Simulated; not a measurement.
# The vacancy V_K in KCl (Fm-3m) at charge +1

One charge state (+1) of a vacancy in KCl (Fm-3m), run in a cell of 54 host atoms with 1 K taken out.

Program: an electronic-structure code. Level of theory: plane-wave PAW DFT, PBEsol; relaxation and single points of a defect supercell at fixed charge in a uniform background. Results are calculated unless marked as measured.

This is a report of a sequence of runs, with most program output left out.

### 1. The starting structure

The cell holds 53 atoms: 26 K and 27 Cl. Cell: a = 13.243 Å, b = 13.243 Å, c = 13.243 Å, α = 60.0°, β = 60.0°, γ = 60.0°. It derives from KCl (space group Fm-3m). Nearest the centre at fractional (0.667, 0.667, 0.333): Cl28 at 3.12 Å, Cl44 at 3.12 Å, Cl32 at 3.12 Å, Cl46 at 3.12 Å, Cl34 at 3.12 Å, Cl50 at 3.12 Å, K45 at 4.41 Å, K9 at 4.41 Å. The cell carries charge +1.

Screening for the image-charge correction: ε∞ = 2.38, ε0 = 5.25, from a response run on this crystal (DFPT, PBEsol) at that run's own cell.

The cell's shortest repeat is 13.2 Å.

### 2. Geometry, PBEsol

Each atom starts 0.05 Å or so off its site in a random direction: a symmetric start keeps its symmetry, and would miss off-centre moves and Jahn–Teller distortions. Forces are taken at one point at (¼, ¼, ¼). The cell holds 1 electron fewer than the neutral one, with a uniform background that keeps it neutral on the whole.

Input file qp1.relax/input.yaml:

```yaml
crystal:
  lattice:
    - [0.0, 9.36444517, 9.36444517]
    - [9.36444517, 0.0, 9.36444517]
    - [9.36444517, 9.36444517, 0.0]
  atoms:
    - { symbol: K, position: [0.0, 0.0, 0.0] }
    - { symbol: Cl, position: [0.16666667, 0.16666667, 0.16666667] }
    - { symbol: K, position: [0.0, 0.0, 0.33333333] }
    - { symbol: Cl, position: [0.16666667, 0.16666667, 0.5] }
    - { symbol: K, position: [0.0, 0.0, 0.66666667] }
    - { symbol: Cl, position: [0.16666667, 0.16666667, 0.83333333] }
    - { symbol: K, position: [0.0, 0.33333333, 0.0] }
    - { symbol: Cl, position: [0.16666667, 0.5, 0.16666667] }
    - { symbol: K, position: [0.0, 0.33333333, 0.33333333] }
    - { symbol: Cl, position: [0.16666667, 0.5, 0.5] }
    - { symbol: K, position: [0.0, 0.33333333, 0.66666667] }
    - { symbol: Cl, position: [0.16666667, 0.5, 0.83333333] }
    - { symbol: K, position: [0.0, 0.66666667, 0.0] }
    - { symbol: Cl, position: [0.16666667, 0.83333333, 0.16666667] }
    - { symbol: K, position: [0.0, 0.66666667, 0.33333333] }
    - { symbol: Cl, position: [0.16666667, 0.83333333, 0.5] }
    - { symbol: K, position: [0.0, 0.66666667, 0.66666667] }
    - { symbol: Cl, position: [0.16666667, 0.83333333, 0.83333333] }
    - { symbol: K, position: [0.33333333, 0.0, 0.0] }
    - { symbol: Cl, position: [0.5, 0.16666667, 0.16666667] }
    - { symbol: K, position: [0.33333333, 0.0, 0.33333333] }
    - { symbol: Cl, position: [0.5, 0.16666667, 0.5] }
    - { symbol: K, position: [0.33333333, 0.0, 0.66666667] }
    - { symbol: Cl, position: [0.5, 0.16666667, 0.83333333] }
    - { symbol: K, position: [0.33333333, 0.33333333, 0.0] }
    - { symbol: Cl, position: [0.5, 0.5, 0.16666667] }
    - { symbol: K, position: [0.33333333, 0.33333333, 0.33333333] }
    - { symbol: Cl, position: [0.5, 0.5, 0.5] }
    - { symbol: K, position: [0.33333333, 0.33333333, 0.66666667] }
    - { symbol: Cl, position: [0.5, 0.5, 0.83333333] }
    - { symbol: K, position: [0.33333333, 0.66666667, 0.0] }
    - { symbol: Cl, position: [0.5, 0.83333333, 0.16666667] }
    - { symbol: K, position: [0.33333333, 0.66666667, 0.33333333] }
    - { symbol: Cl, position: [0.5, 0.83333333, 0.5] }
    - { symbol: K, position: [0.33333333, 0.66666667, 0.66666667] }
    - { symbol: Cl, position: [0.5, 0.83333333, 0.83333333] }
    - { symbol: K, position: [0.66666667, 0.0, 0.0] }
    - { symbol: Cl, position: [0.83333333, 0.16666667, 0.16666667] }
    - { symbol: K, position: [0.66666667, 0.0, 0.33333333] }
    - { symbol: Cl, position: [0.83333333, 0.16666667, 0.5] }
    - { symbol: K, position: [0.66666667, 0.0, 0.66666667] }
    - { symbol: Cl, position: [0.83333333, 0.16666667, 0.83333333] }
    - { symbol: K, position: [0.66666667, 0.33333333, 0.0] }
    - { symbol: Cl, position: [0.83333333, 0.5, 0.16666667] }
    - { symbol: K, position: [0.66666667, 0.33333333, 0.33333333] }
    - { symbol: Cl, position: [0.83333333, 0.5, 0.5] }
    - { symbol: K, position: [0.66666667, 0.33333333, 0.66666667] }
    - { symbol: Cl, position: [0.83333333, 0.5, 0.83333333] }
    - { symbol: K, position: [0.66666667, 0.66666667, 0.0] }
    - { symbol: Cl, position: [0.83333333, 0.83333333, 0.16666667] }
    - { symbol: Cl, position: [0.83333333, 0.83333333, 0.5] }
    - { symbol: K, position: [0.66666667, 0.66666667, 0.66666667] }
    - { symbol: Cl, position: [0.83333333, 0.83333333, 0.83333333] }
  host:
    repeats: [3, 3, 3]
    atoms:
      - { symbol: K, position: [0.0, 0.0, 0.0] }
      - { symbol: Cl, position: [0.5, 0.5, 0.5] }
total_charge: 1
basis:
  ecutwfc: 420
  xc_grid: 2
hamiltonian:
  xc: pbesol
kpoints:
  mp_grid: { grid: [1, 1, 1], shift: [0.25, 0.25, 0.25] }
scf:
  occupations: { method: fixed }
  max_iter: 80
output:
  forces: true
  charged_corrections:
    epsilon: 2.38
    static_epsilon: 5.25
    defect_position: [0.666667, 0.666667, 0.333333]
relax:
  f_tol: 0.02
  max_steps: 80
  random_displacement: { amplitude: 0.05, seed: 2328 }
checkpoint:
  write: "../qp1.relax.run"
  compress: false
  write_wavefunctions: true
  write_every: 100000
```

Command:

```sh
$ dft run input.yaml --threads 4 --pin off --max-ram 14131MiB --backend cpu --events-out ev --progress --plain --runs-dir out
```

Run time: 77 s. Hardware: 4 threads of Arm Neoverse V2, shared host; peak memory 2.2 GiB.

Residual by cycle:

cycle, log10 residual and a bar from the least value:
```
        1        0.9 ##############################
        8        0.4 #######################
       15        0.8 ############################
       23        0.3 #####################
       30       -0.8 #######
       37       -1.1 ###
       44       -1.2 ##
       51       -1.3 
       58       -0.8 #######
       66       -0.8 #######
       73       -0.8 #######
       80       -0.8 #######
```

After 80 cycles the residual stands at 0.15, against 0.15 at cycle 41 and a least value of 0.043. The cap of 80 cycles in the input ended the loop.

The program's message: “Error: did not converge after 80 iterations: dr2 = 1.52e-1 (threshold 1.00e-5), under the density mixer `msr1`, which `scf.mixing.algorithm: auto` chose by the deck's other keys (type `scf.mixing.algo …”

### 3. Relaxing the atoms

Run again with a Fermi–Dirac width of 0.01 eV in place of fixed occupations.

qp1.relax_smeared/input.yaml, as its differences from qp1.relax/input.yaml of step 2:

```diff
@@ -73,3 +73,3 @@
 scf:
-  occupations: { method: fixed }
+  occupations: { method: fermi_dirac, width: 0.01 }
   max_iter: 80
@@ -86,3 +86,3 @@
 checkpoint:
-  write: "../qp1.relax.run"
+  write: "../qp1.relax_smeared.run"
   compress: false
```

The job ended after 1.7 min (4 threads; peak memory 2.5 GiB; 6.6 min of CPU time).

The steps of the relaxation:

```
step  energy less that of the first step (eV)  largest force component (eV/Å)
   1                                   0.0000                          0.2044
   2                                  -0.1917                          0.1128
   3                                  -0.2370                          0.0114
   4                                  -0.2370                          0.0114
```

The atoms that moved most (Å, from the sites as typed, ahead of the random displacement, the mean shift of all atoms taken out):

| atom | dx | dy | dz | length |
| --- | --- | --- | --- | --- |
| Cl44 | -0.157 | 0.001 | -0.002 | 0.157 |
| Cl34 | 0.152 | 0.004 | 0.001 | 0.152 |
| Cl50 | 0.000 | 0.000 | 0.151 | 0.151 |
| Cl32 | -0.001 | -0.150 | -0.003 | 0.150 |
| Cl28 | -0.001 | -0.001 | -0.150 | 0.150 |
| Cl46 | -0.001 | 0.147 | 0.003 | 0.147 |
| K21 | -0.038 | 0.038 | -0.001 | 0.054 |
| K47 | 0.000 | -0.037 | 0.036 | 0.051 |

The largest force component ends at 0.0114 eV/Å, within the tolerance of 0.02 eV/Å. The energy fell by 0.24 eV, counted from the randomly displaced start.

Neighbours of the ideal centre at the end:

```
atom  distance (Å)
Cl28         3.266
Cl32         3.270
Cl46         3.270
Cl44         3.275
Cl34         3.276
Cl50         3.278
 K47         4.361
 K21         4.362
 K35         4.363
 K45         4.363
  K9         4.364
 K13         4.365
 K49         4.365
 K37         4.366
 K33         4.367
 K39         4.375
```

### 4. Single point on the relaxed structure

The relaxed structure is kept and the sampling changed to a 2×2×2 shifted mesh. This run also reports how far each state near the gap is spread.

The sampling is now a 2×2×2 shifted mesh.

Input file qp1.point/input.yaml:

```yaml
crystal:
  checkpoint: "../qp1.relax_smeared.run"
  host: checkpoint
total_charge: 1
basis:
  ecutwfc: 420
  xc_grid: 2
hamiltonian:
  xc: pbesol
kpoints:
  mp_grid: { grid: [2, 2, 2], shift: [0.5, 0.5, 0.5] }
scf:
  occupations: { method: fermi_dirac, width: 0.01 }
  max_iter: 80
output:
  forces: true
  eigenvalues: true
  charged_corrections:
    epsilon: 2.38
    static_epsilon: 5.25
    defect_position: [0.666667, 0.666667, 0.333333]
  eigenstates: { localisation: true }
  populations: true
  band_densities: [{ bands: [v1, v1] }, { bands: [c1, c1] }]
  write_density: true
  write_potential: true
  volumetric_format: npy
checkpoint:
  read: "../qp1.relax_smeared.run"
  write: "../qp1.point.run"
  compress: false
  write_wavefunctions: false
  write_every: 100000
```

Run time: 2.6 min. Hardware: 4 threads; peak memory 7.1 GiB; 9.9 min of CPU time.

Under PBEsol at a 2×2×2 shifted mesh the largest force component on this structure is 0.01 eV/Å.

From eigenstates.tsv, first k-point; energies on the run's zero. The participation number counts the atoms that a state is spread over, of 53; bands count from 0.

```
spin  band  energy (eV)  occupation  participation  largest share on  share
both   204        0.518        2.00           21.0              Cl34   0.07
both   205        0.533        2.00           17.4              Cl34   0.11
both   206        0.533        2.00           17.4              Cl32   0.13
both   207        0.601        1.97            7.5              Cl44   0.23
both   208        0.601        1.97            7.4              Cl32   0.21
both   209        0.609        1.94           24.8              Cl28   0.06
both   210        0.669        0.14           24.7              Cl50   0.07
both   211        0.669        0.14           24.8              Cl34   0.08
both   212        6.110        0.00           52.8                K3   0.02
both   213        7.203        0.00           52.5                K5   0.02
both   214        7.488        0.00           50.7               K17   0.03
```

Löwdin populations of the atoms near the centre, and their excess over far atoms of the same element, which can also hold differences between inequivalent host sites (the log counts sites from 0):

```csv
atom,distance from the centre (Å),electrons,excess
Cl28,3.27,7.601,-0.052
Cl32,3.27,7.602,-0.051
Cl46,3.27,7.601,-0.052
Cl44,3.28,7.601,-0.051
Cl34,3.28,7.601,-0.052
Cl50,3.28,7.601,-0.052
K47,4.36,8.232,-0.005
K21,4.36,8.232,-0.005
```

Valence density in the ac plane at fractional y = 0.667, through the centre, with atoms of K within 0.45 Å of it. It is the smooth field of the valence electrons, not physical close to the nuclei.

Ten even steps from '0' (0.0 e/Å³) to '9' (4.1 e/Å³), each cell a mean:
```
8730000000148851000000026872000000026
2210000000001221000000001221000000000
0000000000000000000000000000000000000
0000000000000000000000000000000000000
0000000000000000000000000000000000000
0000000000000000000000000000000000000
3100000000243100000000244200000000145
9620000000389730000000279841000000159
8841000000148962000000037972000000026
2220000000001331000000001331000000000
0000000000000000000000000000000000000
0000000000000000000000000000000000000
0000000000000000000000000000000000000
0000000000000000000000000000000000000
3100000000354200000000000000000000245
9510000000389830000000000000000000269
8730000000147862000000000000000000026
2210000000001221000000000000000000001
0000000000000000000000000000000000000
0000000000000000000000000000000000000
0000000000000000000000000000000000000
0000000000000000000000000000000000000
3100000001354200000000255310000000245
9610000000499730000000279951000000269
```
Columns run along a (13.2 Å), rows up along c (13.2 Å). Atoms in or near the plane, at fractional coordinates: K at (0.00, 0.00), K at (0.00, 0.33), K at (0.00, 0.67), K at (0.33, 0.00), K at (0.34, 0.33), K at (0.34, 0.66), K at (0.67, 0.00), K at (0.67, 0.66).

Electrostatic potential energy in the ac plane at fractional y = 0.667, through the centre, with atoms of K within 0.45 Å of it. With pseudopotentials it is smooth inside the atoms' cores, unlike the true potential.

Ten even steps from '0' (-41 eV) to '9' (9 eV), each cell a mean:
```
0047999998730026899999851015899999862
6568999999986557899999987657899999987
9889999999999888999999999988999999999
9999999999999999999999999999999999999
9999999999999999999999999999999999999
8999999998888999999998888999999998888
4789999987534689999998533589999998632
0168999998400148999998500037999998620
0037999999730016899999741005899999862
6568899999986446899999986546899999987
9889999999999888999999999888999999999
9999999999999999999999999999999999999
9999999999999999999999999999999999999
8999999998888999999999999999999998888
4789999987423689999999999999999998632
0268999998400047999999999999999998610
0047999999731016899999999999999999851
5568999999986557899999999999999999987
9889999999999888999999999999999999999
9999999999999999999999999999999999999
9999999999999999999999999999999999999
8999999998888999999998878899999998878
4789999987423689999998522479999998632
0268999997300048999998510027899998610
```
Columns run along a (13.2 Å; values clipped at the 3rd and 97th percentile), rows up along c (13.2 Å). Atoms in or near the plane, at fractional coordinates: K at (0.00, 0.00), K at (0.00, 0.33), K at (0.00, 0.67), K at (0.33, 0.00), K at (0.34, 0.33), K at (0.34, 0.66), K at (0.67, 0.00), K at (0.67, 0.66).

From the caveats of place-levels on the PBEsol run of this state at a 2×2×2 shifted mesh, each cut to its opening words:

- charge +1: it parts from the run at its places by a charge that spreads by about 5.2 Å along one vector (1.9 Å or more is wide), by its potential at epsilon 2.38, taken [...]
- charge +1: its alignment with the host at atomic sites is doubtful: the cell is too small to show whether the defect's potential has decayed: take a larger one

### 5. Summary of results

| Property | Result |
| --- | --- |
| charge | +1 |
| total moment | none, the run has no spin polarisation |
| energy gained in the first finished relaxation of this state as set up | 0.24 eV, from the randomly displaced start |
| largest displacement from the ideal sites | 0.16 Å |
| atoms nearest to the centre | Cl 3.27, Cl 3.27, Cl 3.27, Cl 3.28, Cl 3.28, Cl 3.28 Å |
| states at the filling edge | filled in part |

At charge +1 the cell relaxes by 0.24 eV from its start (a figure that depends in part on that start) in its first finished relaxation; after the last one (PBEsol) atoms stand up to 0.16 Å from the ideal sites. place-levels (PBEsol) holds charge +1 at 2 μB (lowest) and 0 μB (0.00 eV over the lowest), and puts (+1/0) at 0.00 eV (with band filling) above the valence top, with a gap of 5.10 eV. The energy fell by 0.237 eV from the randomly displaced start; against the sites as typed, Cl44 ends farthest off, by 0.16 Å, once the mean shift is taken out. Under PBEsol at a 2×2×2 shifted mesh, some levels at the filling edge are filled in part, under a smearing of 0.01 eV. Fixed occupations did not converge here, and a width of 0.01 eV did. What this leaves open: PBEsol makes the gap too small and tends to spread out bound carriers.

[Logs are printed without paths, hosts, clocks, repeated set-up lines and the standing remarks that a program may print on its own settings, such as how far it seeks lower states.]

[Hosts, paths, dates, database ids (printed as entryN), source tags and the programs' standing remarks are cut or masked in the printed files.]

[A defect's name tells the site on which it was built; relaxed atoms can leave that site.]

[For some hosts the program warned that the k-mesh of the response run may be too coarse for force constants and the static dielectric constant; such warnings are not shown here.]
